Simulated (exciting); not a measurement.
Consider RbCdF3, space group Pm-3m.

```cif
data_structure
_symmetry_space_group_name_H-M 'P 1'
_symmetry_Int_Tables_number 1
_cell_length_a 4.4250
_cell_length_b 4.4250
_cell_length_c 4.4250
_cell_angle_alpha 90.000
_cell_angle_beta 90.000
_cell_angle_gamma 90.000
_cell_volume 86.64
loop_
_atom_site_label
_atom_site_type_symbol
_atom_site_fract_x
_atom_site_fract_y
_atom_site_fract_z
_atom_site_occupancy
Cd1 Cd 0.50000 0.50000 0.50000 1
Rb2 Rb 0.00000 0.00000 0.00000 1
F3 F 0.50000 0.50000 0.00000 1
F4 F 0.50000 0.00000 0.50000 1
F5 F 0.00000 0.50000 0.50000 1
```

Absorber: atom 1, with 6 F at 2.21 Å (octahedral, site symmetry m-3m). Method: exciting, all-electron LAPW+lo, LDA, exchange and screened direct term (singlet BSE), 3×3×3 shifted k points, 35 conduction bands, |G+q| up to 3 bohr⁻¹ (2 in the exchange term), full RPA screening with nempty = 63, Lorentzian half width 1.25 eV.

Question: Predict the Cd L₃ near-edge structure at this level.

Bound core exciton? Yes on this mesh: the first bright state (over 5 % of the brightest) lies at -1.68 eV from the Kohn–Sham onset and at -2.29 eV from the lowest bare transition of its own mesh. Maxima (height): -1.6 eV (0.20), 6.0 eV (0.64), 13.1 eV (1.00) and 21.2 eV (0.93).

Energy from the Kohn–Sham onset, core level to the lowest empty state found on the meshes used; Im ε in relative units:

```csv
E (eV),Im ε
-7.5,0.03
-7.0,0.03
-6.5,0.03
-6.0,0.04
-5.5,0.04
-5.0,0.05
-4.5,0.05
-4.0,0.07
-3.5,0.08
-3.0,0.11
-2.5,0.14
-2.0,0.18
-1.5,0.20
-1.0,0.18
-0.5,0.17
0.0,0.17
0.5,0.18
1.0,0.19
1.5,0.20
2.0,0.20
2.5,0.22
3.0,0.24
3.5,0.28
4.0,0.34
4.5,0.42
5.0,0.51
5.5,0.60
6.0,0.64
6.5,0.61
7.0,0.58
7.5,0.58
8.0,0.61
8.5,0.66
9.0,0.71
9.5,0.75
10.0,0.77
10.5,0.79
11.0,0.81
11.5,0.85
12.0,0.89
12.5,0.96
13.0,1.00
13.5,0.96
14.0,0.88
14.5,0.80
15.0,0.76
15.5,0.76
16.0,0.77
16.5,0.76
17.0,0.77
17.5,0.78
18.0,0.78
18.5,0.78
19.0,0.79
19.5,0.81
20.0,0.84
20.5,0.89
21.0,0.93
21.5,0.92
22.0,0.90
22.5,0.88
23.0,0.86
23.5,0.84
```

With 27 k points the binding energies are rough, and fine structure above the first lines is partly noise of the mesh. Exchange and the short-range direct term aren't converged in the kernel cutoff. The zero comes from the unshifted 3×3×3 ground-state mesh; it is exact only where the band minimum lies on that mesh. The conduction states carry no spin here, so the exchange coupling to the spinor core hole is only partly held. This core level is treated alone, with no coupling to its spin–orbit partner. The structure is a Materials Project entry, computed there, and may be a hypothetical form.

Measured cost of this study's runs, whether or not they are used above (exciting, LDA, LAPW, RbCdF3, 5 atoms, k-mesh 3×3×3), all on 4 MPI ranks of Intel Xeon at 2.70GHz, shared host:

| run | empty bands | runs | wall time |
| --- | --- | --- | --- |
| SCF | – | 2 | 39 to 45 s each |
| core-level BSE | 35 | 1 | 13 min |

Each time is that of one step. Some steps read the files of earlier runs, which need not all be listed here.

[Banner, clock and machine lines of the logs are left out without a mark of their own.]

[Logs are printed without paths, hosts, clocks, repeated set-up lines and the standing remarks that a program may print on its own settings, such as how far it seeks lower states.]

[Hosts, paths, dates, database ids (printed as entryN), source tags and the programs' standing remarks are cut or masked in the printed files.]
